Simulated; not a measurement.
# The vacancy V_Rb in Rb2PtC2 (P-3m1) at charge +1

Wanted: the geometry of V_Rb at charge +1 in Rb2PtC2 (P-3m1), and the states that it brings. We take a cell of 40 host atoms with 1 Rb taken out.

Program: an electronic-structure code. Level of theory: plane-wave PAW DFT, PBEsol; relaxation and single points of a defect supercell at fixed charge in a uniform background. Results are calculated unless marked as measured.

Report form: the programs' logs are mostly left out.

**1. Set-up**

The cell holds 39 atoms: 15 Rb, 8 Pt and 16 C. Cell: a = 10.682 Å, b = 10.682 Å, c = 10.394 Å, α = 90.0°, β = 90.0°, γ = 120.0°. It derives from Rb2PtC2 (space group P-3m1). Nearest the centre at fractional (0.333, 0.667, 0.363): C33 at 3.13 Å, C13 at 3.13 Å, C23 at 3.13 Å, Pt37 at 3.40 Å, Pt17 at 3.40 Å, Pt27 at 3.40 Å, C34 at 3.57 Å, C14 at 3.57 Å. The cell carries charge +1.

The host's dielectric constants go in as inputs: (3.53, 3.53, 15.04) for the electrons alone, (6.22, 6.22, 25.74) with the ions, computed on the host (DFPT, PBEsol).

The cell's shortest repeat is 10.4 Å.

The run is spin-polarised, with the moment locked to 2 μB.

**2. Geometry, PBEsol**

Each atom starts 0.05 Å or so off its site in a random direction: a symmetric start keeps its symmetry, and would miss off-centre moves and Jahn–Teller distortions. Forces are taken at one point at (¼, ¼, ¼). The cell holds 1 electron fewer than the neutral one, with a uniform background that keeps it neutral on the whole. The moment is locked at 2 μB to get this spin state; other moments, where tried, are runs of their own.

qp1_M2.relax/input.yaml

```yaml
crystal:
  lattice:
    - [10.68232646, 6.0e-08, 0.0]
    - [-5.34116328, 9.25116606, 0.0]
    - [0.0, 0.0, 10.39360989]
  atoms:
    - { symbol: Rb, position: [0.16666667, 0.33333333, 0.13749822] }
    - { symbol: Rb, position: [0.33333333, 0.16666667, 0.36250178] }
    - { symbol: Pt, position: [0.0, 0.0, 0.0] }
    - { symbol: C, position: [0.0, 0.0, 0.3112807] }
    - { symbol: C, position: [0.0, 0.0, 0.1887193] }
    - { symbol: Rb, position: [0.16666667, 0.33333333, 0.63749822] }
    - { symbol: Rb, position: [0.33333333, 0.16666667, 0.86250178] }
    - { symbol: Pt, position: [0.0, 0.0, 0.5] }
    - { symbol: C, position: [0.0, 0.0, 0.8112807] }
    - { symbol: C, position: [0.0, 0.0, 0.6887193] }
    - { symbol: Rb, position: [0.16666667, 0.83333333, 0.13749822] }
    - { symbol: Pt, position: [0.0, 0.5, 0.0] }
    - { symbol: C, position: [0.0, 0.5, 0.3112807] }
    - { symbol: C, position: [0.0, 0.5, 0.1887193] }
    - { symbol: Rb, position: [0.16666667, 0.83333333, 0.63749822] }
    - { symbol: Rb, position: [0.33333333, 0.66666667, 0.86250178] }
    - { symbol: Pt, position: [0.0, 0.5, 0.5] }
    - { symbol: C, position: [0.0, 0.5, 0.8112807] }
    - { symbol: C, position: [0.0, 0.5, 0.6887193] }
    - { symbol: Rb, position: [0.66666667, 0.33333333, 0.13749822] }
    - { symbol: Rb, position: [0.83333333, 0.16666667, 0.36250178] }
    - { symbol: Pt, position: [0.5, 0.0, 0.0] }
    - { symbol: C, position: [0.5, 0.0, 0.3112807] }
    - { symbol: C, position: [0.5, 0.0, 0.1887193] }
    - { symbol: Rb, position: [0.66666667, 0.33333333, 0.63749822] }
    - { symbol: Rb, position: [0.83333333, 0.16666667, 0.86250178] }
    - { symbol: Pt, position: [0.5, 0.0, 0.5] }
    - { symbol: C, position: [0.5, 0.0, 0.8112807] }
    - { symbol: C, position: [0.5, 0.0, 0.6887193] }
    - { symbol: Rb, position: [0.66666667, 0.83333333, 0.13749822] }
    - { symbol: Rb, position: [0.83333333, 0.66666667, 0.36250178] }
    - { symbol: Pt, position: [0.5, 0.5, 0.0] }
    - { symbol: C, position: [0.5, 0.5, 0.3112807] }
    - { symbol: C, position: [0.5, 0.5, 0.1887193] }
    - { symbol: Rb, position: [0.66666667, 0.83333333, 0.63749822] }
    - { symbol: Rb, position: [0.83333333, 0.66666667, 0.86250178] }
    - { symbol: Pt, position: [0.5, 0.5, 0.5] }
    - { symbol: C, position: [0.5, 0.5, 0.8112807] }
    - { symbol: C, position: [0.5, 0.5, 0.6887193] }
  host:
    repeats: [2, 2, 2]
    atoms:
      - { symbol: Rb, position: [0.33333333, 0.66666667, 0.27499644] }
      - { symbol: Rb, position: [0.66666667, 0.33333333, 0.72500356] }
      - { symbol: Pt, position: [0.0, 0.0, 0.0] }
      - { symbol: C, position: [0.0, 0.0, 0.6225614] }
      - { symbol: C, position: [0.0, 0.0, 0.3774386] }
total_charge: 1
basis:
  ecutwfc: 420
  xc_grid: 2
hamiltonian:
  xc: pbesol
kpoints:
  mp_grid: { grid: [1, 1, 1], shift: [0.25, 0.25, 0.25] }
magnetization:
  spin_polarized: true
  initial_magnetization: 2
  spin_locking: { lock_magnetization: hard }
scf:
  occupations: { method: fixed }
  max_iter: 60
output:
  forces: true
  charged_corrections:
    epsilon: [3.53, 3.53, 15.04]
    static_epsilon: [6.22, 6.22, 25.74]
    defect_position: [0.333333, 0.666667, 0.35955]
relax:
  f_tol: 0.02
  max_steps: 80
  random_displacement: { amplitude: 0.05, seed: 1312 }
checkpoint:
  write: "../qp1_M2.relax.run"
  compress: false
  write_wavefunctions: true
  write_every: 100000
```

The run is started by

```sh
> dft run input.yaml --threads 4 --pin off --max-ram 6594MiB --backend cpu --events-out ev --progress --plain --runs-dir out
```

It took 4.6 min on 4 threads of Arm Neoverse V2, shared host; peak memory 2.4 GiB; 18 min of CPU time.

Relaxation path:

```
step  energy less that of the first step (eV)  largest force component (eV/Å)
   1                                   0.0000                          8.8129
   2                                  -1.3328                          1.7751
   3                                  -1.4722                          0.0925
   4                                  -1.4759                          0.0759
   5                                  -1.4806                          0.0311
   6                                  -1.4826                          0.0091
   7                                  -1.4830                          0.0083
```

The atoms that moved most (Å, from the sites as typed, ahead of the random displacement, the mean shift of all atoms taken out):

```
atom      dx      dy      dz  length
Rb11   0.172  -0.100   0.275   0.339
 Rb1   0.001   0.198   0.261   0.328
Rb30  -0.168  -0.095   0.261   0.324
Rb35  -0.098  -0.053  -0.166   0.200
 Rb6  -0.003   0.107  -0.166   0.198
 Pt3  -0.002   0.003   0.196   0.196
  C9  -0.003   0.003   0.195   0.195
  C4   0.002   0.000   0.193   0.193
```

Final coordinates:

```xyz
39
Lattice="10.6823 0.0000 0.0000 -5.3412 9.2512 0.0000 0.0000 0.0000 10.3936" Properties=species:S:1:pos:R:3 pbc="T T T"
Rb   -0.0001    3.2735    1.6951
Rb    2.6657    1.5268    3.7515
Pt   -0.0031   -0.0056    0.2006
C     0.0003   -0.0084    3.4334
C    -0.0007   -0.0062    2.1512
Rb   -0.0042    3.1827    6.4646
Rb    2.6107    1.4966    8.9863
Pt   -0.0027   -0.0089    5.3887
C    -0.0041   -0.0048    8.6320
C    -0.0056   -0.0060    7.3502
Rb   -2.4999    7.6009    1.7089
Pt   -2.7013    4.5995   -0.0789
C    -2.7299    4.5831    3.1578
C    -2.7389    4.5762    1.8775
Rb   -2.5827    7.6528    6.4807
Rb   -0.0006    6.1580    9.0125
Pt   -2.7147    4.5940    5.1121
C    -2.6822    4.6144    8.3545
C    -2.6939    4.6081    7.0729
Rb    5.3407    3.0732    1.3854
Rb    8.0144    1.5306    3.7453
Pt    5.3367    0.0238   -0.0773
C     5.3416    0.0571    3.1592
C     5.3409    0.0653    1.8788
Rb    5.3453    3.0754    6.6377
Rb    8.0662    1.4973    8.9822
Pt    5.3390    0.0475    5.1131
C     5.3371    0.0018    8.3557
C     5.3376    0.0181    7.0743
Rb    2.5015    7.6065    1.6945
Rb    5.3416    6.1643    3.7564
Pt    2.6983    4.6027   -0.0635
C     2.7337    4.5813    3.1731
C     2.7382    4.5805    1.8927
Rb    2.5717    7.6481    6.4645
Rb    5.3409    6.2299    8.9952
Pt    2.7202    4.5859    5.1275
C     2.6783    4.6107    8.3696
C     2.6914    4.6007    7.0881
```

The largest force component ends at 0.0083 eV/Å, within the tolerance of 0.02 eV/Å. The energy fell by 1.48 eV, counted from the randomly displaced start.

The atoms nearest to the centre after the run:

```
atom  distance (Å)
 C23         3.199
 C13         3.215
 C33         3.216
Pt27         3.408
Pt17         3.414
Pt37         3.428
Rb11         3.542
Rb30         3.553
 Rb1         3.560
```

**3. Single point on the relaxed structure**

This run also reports how far each state near the gap is spread, and the spin density at the nuclei.

qp1_M2.point/input.yaml

```yaml
crystal:
  checkpoint: "../qp1_M2.relax.run"
  host: checkpoint
total_charge: 1
basis:
  ecutwfc: 420
  xc_grid: 2
hamiltonian:
  xc: pbesol
kpoints:
  mp_grid: { grid: [1, 1, 1], shift: [0.25, 0.25, 0.25] }
magnetization:
  spin_polarized: true
  initial_magnetization: 2
  spin_locking: { lock_magnetization: hard }
scf:
  occupations: { method: fixed }
  max_iter: 60
output:
  forces: true
  eigenvalues: true
  charged_corrections:
    epsilon: [3.53, 3.53, 15.04]
    static_epsilon: [6.22, 6.22, 25.74]
    defect_position: [0.333333, 0.666667, 0.35955]
  eigenstates: { localisation: true }
  populations: true
  efg: {}
checkpoint:
  read: "../qp1_M2.relax.run"
  write: "../qp1_M2.point.run"
  compress: false
  write_wavefunctions: false
  write_every: 100000
```

The job ended after 22 s (4 threads; peak memory 2.2 GiB; 81 s of CPU time).

States next to the filling edge at the first k-point, on the run's own zero (eigenstates.tsv). The participation number counts the atoms that a state is spread over, of 39; bands count from 0.

```
spin  band  energy (eV)  occupation  participation  largest share on  share
down   164        5.219        1.00           17.0              Pt22   0.12
down   165        5.225        1.00           18.2              Pt12   0.11
down   166        5.255        1.00           19.4              Pt37   0.09
down   167        5.262        1.00           15.7               Pt3   0.14
down   168        5.275        1.00           17.2              Pt17   0.10
down   169        5.297        1.00           15.5               Pt3   0.14
down   170        5.306        0.00           19.6              Pt17   0.10
down   171        5.316        0.00           19.0              Pt37   0.09
down   172        7.579        0.00           28.0               Pt3   0.07
down   173        7.612        0.00           24.6              Pt12   0.08
down   174        7.657        0.00           26.3              Pt32   0.08
  up   166        5.141        1.00           12.3              Pt37   0.16
  up   167        5.150        1.00            9.6               Pt3   0.19
  up   168        5.161        1.00           14.9              Pt27   0.13
  up   169        5.172        1.00           14.2              Pt37   0.12
  up   170        5.212        1.00           15.9              Pt17   0.12
  up   171        5.230        1.00           12.3               Pt3   0.15
  up   172        7.551        0.00           33.8               Pt3   0.06
  up   173        7.582        0.00           27.5               Pt3   0.07
  up   174        7.608        0.00           29.3              Pt32   0.06
  up   175        7.765        0.00           32.9              Pt32   0.06
  up   176        7.906        0.00           32.1              Pt22   0.07
```

Under PBEsol at one point at (¼, ¼, ¼), the highest filled state is spin down, spread over 16 of 39 atoms, and the lowest empty one, 0.01 eV above it, is spin down, spread over 20 of 39 atoms.

Löwdin populations of the atoms near the centre, and their excess over far atoms of the same element, which can also hold differences between inequivalent host sites (the log counts sites from 0):

```
atom  distance from the centre (Å)  electrons  excess
 C23                          3.20      4.516  -0.025
 C13                          3.21      4.516  -0.025
 C33                          3.22      4.516  -0.025
Pt27                          3.41     18.022  -0.014
Pt17                          3.41     18.022  -0.014
Pt37                          3.43     18.021  -0.015
Rb11                          3.54      8.236  -0.017
Rb30                          3.55      8.238  -0.014
```

The largest moments in the atoms' spheres: Pt27 0.10, Pt37 0.10, Pt17 0.10, Pt22 0.09, Pt32 0.09, Pt12 0.09 μB.

Isotropic hyperfine couplings from the contact spin densities (Fermi contact term with core polarisation, no dipolar part), the largest:

```
atom  isotope  distance from the centre (Å)  contact spin density (e/Å³)  A (MHz)
Pt37    195Pt                          3.43                       -0.911    -65.8
Pt12    195Pt                          4.95                       -0.899    -65.0
Pt17    195Pt                          3.41                       -0.898    -64.9
Pt32    195Pt                          4.94                       -0.871    -63.0
Pt22    195Pt                          4.94                       -0.790    -57.1
Pt27    195Pt                          3.41                       -0.781    -56.4
 Pt8    195Pt                          6.37                       -0.722    -52.2
 Pt3    195Pt                          7.12                       -0.711    -51.4
 Rb6     85Rb                          4.02                      -0.0649     -2.1
Rb25     85Rb                          6.79                      -0.0599     -1.9
```

**4. A run that was set up wrongly**

The same state is set up once more, with less care.

qp1_M2.try2/input.yaml

```yaml
crystal:
  lattice:
    - [10.68232646, 6.0e-08, 0.0]
    - [-5.34116328, 9.25116606, 0.0]
    - [0.0, 0.0, 10.39360989]
  atoms:
    - { symbol: Rb, position: [0.17691876, 0.35384789, 0.1630866] }
    - { symbol: Rb, position: [0.33205842, 0.16503702, 0.36093998] }
[... 8 atom lines left out ...]
    - { symbol: Rb, position: [0.17678282, 0.82161307, 0.16442001] }
[... 1 atom line left out ...]
    - { symbol: C, position: [-0.00785147, 0.49540875, 0.30381903] }
    - { symbol: C, position: [-0.00906896, 0.49465952, 0.18064427] }
[... 2 atom lines left out ...]
    - { symbol: Pt, position: [-0.00583234, 0.49658992, 0.49185184] }
[... 5 atom lines left out ...]
    - { symbol: C, position: [0.50312731, 0.00617571, 0.30395852] }
    - { symbol: C, position: [0.50350379, 0.00705908, 0.18076086] }
[... 2 atom lines left out ...]
    - { symbol: Pt, position: [0.50236494, 0.00513214, 0.49194756] }
[... 2 atom lines left out ...]
    - { symbol: Rb, position: [0.64527758, 0.82222011, 0.16303466] }
[... 2 atom lines left out ...]
    - { symbol: C, position: [0.50351628, 0.4952179, 0.30529683] }
    - { symbol: C, position: [0.50389822, 0.49513138, 0.18210394] }
[... 2 atom lines left out ...]
    - { symbol: Pt, position: [0.50249976, 0.49571403, 0.49333159] }
[... 1 atom line left out ...]
    - { symbol: C, position: [0.50060398, 0.49731485, 0.68196862] }
  host:
    repeats: [2, 2, 2]
    atoms:
      - { symbol: Rb, position: [0.33333333, 0.66666667, 0.27499644] }
      - { symbol: Rb, position: [0.66666667, 0.33333333, 0.72500356] }
      - { symbol: Pt, position: [0.0, 0.0, 0.0] }
      - { symbol: C, position: [0.0, 0.0, 0.6225614] }
      - { symbol: C, position: [0.0, 0.0, 0.3774386] }
total_charge: 1
basis:
  ecutwfc: 420
  xc_grid: 2
hamiltonian:
  xc: pbesol
  pseudopotentials: { kind: nc }
kpoints:
  mp_grid: { grid: [1, 1, 1], shift: [0.25, 0.25, 0.25] }
magnetization:
  spin_polarized: true
  spin_orbit: true
scf:
  occupations: { method: fixed }
  max_iter: 80
output:
  forces: true
  eigenvalues: true
  charged_corrections:
    epsilon: [3.53, 3.53, 15.04]
    static_epsilon: [6.22, 6.22, 25.74]
    defect_position: [0.333333, 0.666667, 0.35955]
```

It took 0.01 s on 4 threads; peak memory 0.1 GiB.

The program refused the input before any cycle.

The program's message: “Error: 2 input errors — fix all and re-run”

The fault put into the input: spin-orbit coupling on scalar files.

What was changed: magnetization = {"spin_polarized": true, "spin_orbit": true} and hamiltonian.pseudopotentials = {"kind": "nc"}.

**5. Summary of results**

| Quantity | Value |
| --- | --- |
| charge | +1 |
| total moment | 2.00 μB, locked in the input |
| energy gained in the first finished relaxation of this state as set up | 1.48 eV, from the randomly displaced start |
| largest displacement from the ideal sites | 0.34 Å |
| atoms nearest to the centre | C 3.20, C 3.21, C 3.22, Pt 3.41, Pt 3.41, Pt 3.43 Å |
| highest filled state at the first k-point | spin down, spread over 16 of 39 atoms |
| lowest empty state at the first k-point | 0.01 eV above it, spin down, spread over 20 of 39 atoms |

At charge +1 the cell relaxes by 1.48 eV from its start (a figure that depends in part on that start) in its first finished relaxation; after the last one (PBEsol) atoms stand up to 0.34 Å from the ideal sites; at the first k-point the highest filled state is spread over 16 of 39 atoms and the lowest empty one lies 0.01 eV above it. The energy fell by 1.483 eV from the randomly displaced start; against the sites as typed, Rb11 ends farthest off, by 0.34 Å, once the mean shift is taken out. Atoms in the farther half of the cell moved by 0.11 Å (median): the host may distort by itself, the coarse k-points may move its atoms, or the cell is too small for the defect's strain, so these moves and energies may not be those of an isolated defect. Under PBEsol the spin or a carrier reads as spread out; as far as it is, those hyperfine couplings shrink as the cell grows and aren't those of a centre alone. What this leaves open: one k-point off the zone centre stands for the whole zone; PBEsol makes the gap too small and tends to spread out bound carriers; spin–orbit coupling, which can matter with heavy atoms, is left out.

[Logs are printed without paths, hosts, clocks, repeated set-up lines and the standing remarks that a program may print on its own settings, such as how far it seeks lower states.]

[Hosts, paths, dates, database ids (printed as entryN), source tags and the programs' standing remarks are cut or masked in the printed files.]

[A defect's name tells the site on which it was built; relaxed atoms can leave that site.]

[For some hosts the program warned that the k-mesh of the response run may be too coarse for force constants and the static dielectric constant; such warnings are not shown here.]
